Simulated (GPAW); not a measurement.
# Second-order optical response of GaN

Aim: the second-order susceptibility of GaN, which has no centre of inversion.

Main program and level: GPAW 26.7.0; DFT, RPBE, plane-wave PAW (GPAW data sets), scalar-relativistic, independent-particle second-harmonic generation.

**1. Starting point**

The structure is cubic, space group F-43m (No. 216). The conventional cell has a = 4.507 Å, b = 4.507 Å, c = 4.507 Å, α = 90.00°, β = 90.00°, γ = 90.00°. Ga has 4 N at 1.95 Å nearest. N has 4 Ga at 1.95 Å nearest. Farther neighbours and most contacts between anions are not listed.

**2. Ground state**

First the ground state: is it a metal or has it a gap?

This step: DFT, RPBE, plane-wave PAW (GPAW data sets), scalar-relativistic, ground state (GPAW 26.7.0).

The input, gs.py:

```python
from ase import Atoms
from ase.dft.bandgap import bandgap
from gpaw import GPAW, PW, FermiDirac

atoms = Atoms(['Ga', 'N'],
              cell=[[0.000000000000, 2.253500607500, 2.253500607500],
                    [2.253500607500, 0.000000000000, 2.253500607500],
                    [2.253500607500, 2.253500607500, 0.000000000000]],
              scaled_positions=[[0.000000000000, 0.000000000000, 0.000000000000],
                                [0.250000000000, 0.250000000000, 0.250000000000]],
              pbc=[True, True, True])
atoms.calc = GPAW(mode=PW(400), xc='RPBE', kpts={'size': (9, 9, 9), 'gamma': True},
                  occupations=FermiDirac(0.05), maxiter=150, txt='gs.txt')
print('energy (eV)', atoms.get_potential_energy())
print('Fermi level (eV)', atoms.calc.get_fermi_level())
print('valence electrons', atoms.calc.get_number_of_electrons())
print('gap (eV)', bandgap(atoms.calc, output=None)[0])
print('direct gap (eV)', bandgap(atoms.calc, direct=True, output=None)[0])
atoms.calc.write('gs.gpw')
```

The run is started by

```sh
> OMP_NUM_THREADS=1 python gs.py
```

Numbers of over 12 decimals in the logs are rounded to 6 here.

The program printed:

```text
__  _  _
 | _ |_)|_||  |
 |__||  | ||/\| - 26.7.0

Versions:
  Python: 3.12.14
  ASE:    3.29.0
  Numpy:  2.5.5
  Scipy:  1.18.1
  Libxc:  7.0.0

Input parameters:
  mode=PW(ecut=400.0),
  kpts=MonkhorstPack(size=(9, 9, 9), gamma=True),
  maxiter=150,
  occupations=Occupations(name='fermi-dirac', width=0.05, fixmagmom=False),
  xc=XC(name='RPBE')

Diagonalizing LCAO Hamiltonian
Converting LCAO to pw mode

           N
[...]
|          1 |         6.688 |     2.000 |
|          2 |         6.690 |     2.000 |
[...]
|          6 |        17.033 |     0.000 |
|          7 |        17.033 |     0.000 |

Gap: 1.502 eV
Transition (v -> c):
  (s=0, k=0, n=3, [0.00, 0.00, 0.00]) -> (s=0, k=0, n=4, [0.00, 0.00, 0.00])
No difference between direct/indirect transitions

--- standard output ---
energy (eV) -9.405903
Fermi level (eV) 7.479323
valence electrons 8.0
gap (eV) 1.502041
direct gap (eV) 1.502041
[key lines of the parts left out:]
Converged in 8 steps
Free energy:      -9.405903
dipole moment: (-12.577568, -12.577568, -12.577568)  # |e|*Ang
```

The job ended after 3.1 s (1 thread of Intel Xeon Platinum 8375C at 2.90GHz (Ice Lake), shared host; peak memory 0.12 GiB).

Numbers from this step:

| Property | Result |
| --- | --- |
| energy | -9.406 eV |
| Fermi energy | 7.479 eV |
| gap on the k-mesh | 1.502 eV |
| direct gap on the mesh | 1.502 eV |
| electrons | 8 |

There is a gap, 1.50 eV on this mesh (points off the mesh can give less).

**3. Momentum matrix elements**

First the matrix elements, on the mesh without point-group folding.

This step: DFT, RPBE, plane-wave PAW (GPAW data sets), scalar-relativistic, bands at fixed density, momentum matrix elements (GPAW 26.7.0).

The input, nlo.py:

```python
from ase.dft.bandgap import bandgap
from gpaw import GPAW, FermiDirac
from gpaw.nlopt.matrixel import make_nlodata

calc = GPAW('gs.gpw').fixed_density(kpts={'size': (12, 12, 12), 'gamma': False}, nbands=20, convergence={'bands': 14},
                                    occupations=FermiDirac(0.001), symmetry={'point_group': False, 'time_reversal': True}, txt='nlo.txt')
print('gap (eV)', bandgap(calc, output=None)[0])
print('direct gap (eV)', bandgap(calc, direct=True, output=None)[0])
print('top band over the Fermi level (eV)', min(calc.get_eigenvalues(kpt=k)[13] for k in range(len(calc.get_ibz_k_points()))) - calc.get_fermi_level())
calc.write('nlo.gpw', mode='all')
make_nlodata('nlo.gpw', ni=0, nf=14).write('mml.npz')
```

The run is started by

```sh
> OMP_NUM_THREADS=1 python nlo.py
```

The program printed:

```text
Diagonalizing LCAO Hamiltonian
Converting LCAO to pw mode
convergence criteria:
- Maximum integral of absolute [eigenst]ate change: 4e-08 eV^2 / valence electron
maximum number of iterations: 150

SCF iterations
|iter     |      energy | eigst |  dens |
|iter:   1||             | +2.68 |       |
|iter:   2||             | +0.75 |       |
|iter:   3||             | -1.81 |       |
|iter:   4||             | -3.77 |       |
|iter:   5||             | -6.09 |       |
|iter:   6||             | -7.40c|       |
SCF steps: 6
  __  _  _
 | _ |_)|_||  |
 |__||  | ||/\| - 26.7.0

Versions:
  Python: 3.12.14
  ASE:    3.29.0
  Numpy:  2.5.5
  Scipy:  1.18.1
  Libxc:  7.0.0

Input parameters:
  mode=PW(ecut=400.0),
  convergence={'bands': 14},
  gpts=array([15, 15, 15]),
  kpts=MonkhorstPack(size=(12, 12, 12), gamma=False),
  maxiter=150,
  nbands=20,
  occupations=Occupations(name='fermi-dirac', width=0.001, fixmagmom=False),
  parallel={},
  symmetry=Symmetry(point_group=False),
  xc=XC(name='RPBE')

--- standard output ---
gap (eV) 1.780802
direct gap (eV) 1.780802
top band over the Fermi level (eV) 18.338446
At least 0.02 GB of memory is required on master.
Calculating momentum matrix elements for spin channel 0.
4.786469s |----------------------------------------| Time: 2.273s
```

Wall time 58 s (1 thread); peak memory 0.38 GiB.

Numbers from this step:

| Quantity | Value |
| --- | --- |
| direct gap on the mesh | 1.781 eV |

**4. Second-harmonic generation**

The second-order response, which needs sums over three bands.

This step: DFT, RPBE, plane-wave PAW (GPAW data sets), scalar-relativistic, independent-particle second-harmonic generation (GPAW 26.7.0).

The input, shg.py:

```python
import numpy as np
from gpaw.mpi import world
from gpaw.nlopt.basic import NLOData
from gpaw.nlopt.shg import get_shg

nlodata = NLOData.load('mml.npz', comm=world)
w = np.linspace(0.05, 6, 121)
for pol in ['xyz']:
    x = get_shg(nlodata, freqs=w, eta=0.05, pol=pol, eshift=0.5, gauge='lg', out_name=f'shg_{pol}.npy')
    np.savetxt(f'shg_{pol}.txt', np.c_[w, x[1].real * 1e12, x[1].imag * 1e12], fmt='%.5g', header='eV, Re and Im chi(2) in pm/V')
```

The run is started by

```sh
> OMP_NUM_THREADS=1 python shg.py
```

The program printed:

```text

--- standard output ---
Calculating SHG spectrum (in 1 cores).
Calculation in the lg gauge for element xyz.
At least 46.51 MB of memory is required.
24.151726s |----------------------------------------| Time: 11.783s
```

Elapsed: 12 s, on 1 thread; peak memory 0.1 GiB.

This step gave:

| Item | Value |
| --- | --- |
| largest chi(2) component at low energy | 22.15 pm/V |
| largest chi(2) at a resonance | 347.6 pm/V |

|χ(2)(−2ω;ω,ω)|, xyz against pump photon energy:

```csv
pump photon energy (eV),"|χ(2)(−2ω;ω,ω)|, xyz (pm/V)"
0.2,22.4
0.4,23.4
0.6,25.4
0.8,29.5
1.0,41.8
1.2,28.0
1.4,33.8
1.6,21.7
1.8,18.6
2.0,19.4
2.2,9.55
2.4,23.1
2.6,22.5
2.8,27.2
3.0,46.4
3.2,43.0
3.4,57.5
3.6,55.1
3.8,67.2
4.0,58.2
4.2,45.0
4.4,44.0
4.6,126
4.8,328
5.0,259
5.2,151
5.4,197
5.6,197
5.8,119
6.0,147
```

**5. Broadening in the shift current, 0.2 eV**

This step: DFT, RPBE, plane-wave PAW (GPAW data sets), scalar-relativistic, independent-particle shift current (GPAW 26.7.0).

The input, shift.py:

```python
import numpy as np
from ase.units import Ha
from gpaw.mpi import world
from gpaw.nlopt.basic import NLOData
from gpaw.nlopt.shift import get_shift

nlodata = NLOData.load('mml.npz', comm=world)
w = np.linspace(0.0, 8, 121)
for pol in ['xyz']:
    x = get_shift(nlodata, freqs=w, eta=0.2, pol=pol, eshift=0.5 / Ha, Etol=0.01, out_name=f'shift_{pol}.npy')
    np.savetxt(f'shift_{pol}.txt', np.c_[w, x[1].real * 1e6], fmt='%.5g', header='eV, sigma in uA/V^2')
```

The run is started by

```sh
> OMP_NUM_THREADS=1 python shift.py
```

The program printed:

```text

--- standard output ---
Calculating shift current (in 1 cores).
Calculation for element xyz.
At least 46.51 MB of memory is required.
1.726639s |----------------------------------------| Time: 0.743s
```

Run time: 1.4 s. Hardware: 1 thread; peak memory 0.1 GiB.

This step gave:

* largest shift conductivity in size: 7.738 uA/V²

Table of shift-current conductivity, xyz by photon energy:

```csv
photon energy (eV),"shift-current conductivity, xyz (uA/V²)"
0.00,0
0.25,-0.00986
0.50,-0.0202
0.75,-0.0314
1.00,-0.0444
1.25,-0.0607
1.50,-0.0837
1.75,-0.123
2.00,-0.218
2.25,-0.470
2.50,-0.514
2.75,-0.729
3.00,-0.733
3.25,-0.642
3.50,-0.711
3.75,-0.904
4.00,-0.893
4.25,-0.762
4.50,-0.834
4.75,-1.05
5.00,-1.05
5.25,-1.04
5.50,-1.03
5.75,-1.66
6.00,-2.15
6.25,-2.19
6.50,-2.52
6.75,-4.45
7.00,-5.82
7.25,-5.99
7.50,-7.02
7.75,-6.95
8.00,-7.74
```

**6. Outcome**

```
largest chi(2) component at low energy (second-harmonic generation, xyz, scissors 0.5 eV)     : 22.2 pm/V
largest shift conductivity in size (broadening in the shift current, 0.2 eV, scissors 0.5 eV) : 7.74 uA/V²
```

**Reading.** The largest component at low energy is 22.2 pm/V with a scissors shift of 0.5 eV; the highest resonance of the components run reaches 348 pm/V on the program's fine grid, a height that hangs on mesh and broadening. Heights and fine structure depend on the k-mesh and the broadening typed. These are independent-particle sums without local fields or excitons; the scissors shift is typed, and χ(2) falls as the gap grows. Second-order sums converge slowly in k, and this mesh is coarse, so single components can be off by a large factor. Besides steps told in other documents, this task had 1 run with a known fault of program or setting; those not told in a step above aren't shown.

[Machine, clock and banner lines and Python warnings are left out of the logs.]

[Logs are printed without paths, hosts, clocks, repeated set-up lines and the standing remarks that a program may print on its own settings, such as how far it seeks lower states.]

[Hosts, paths, dates, database ids (printed as entryN), source tags and the programs' standing remarks are cut or masked in the printed files.]
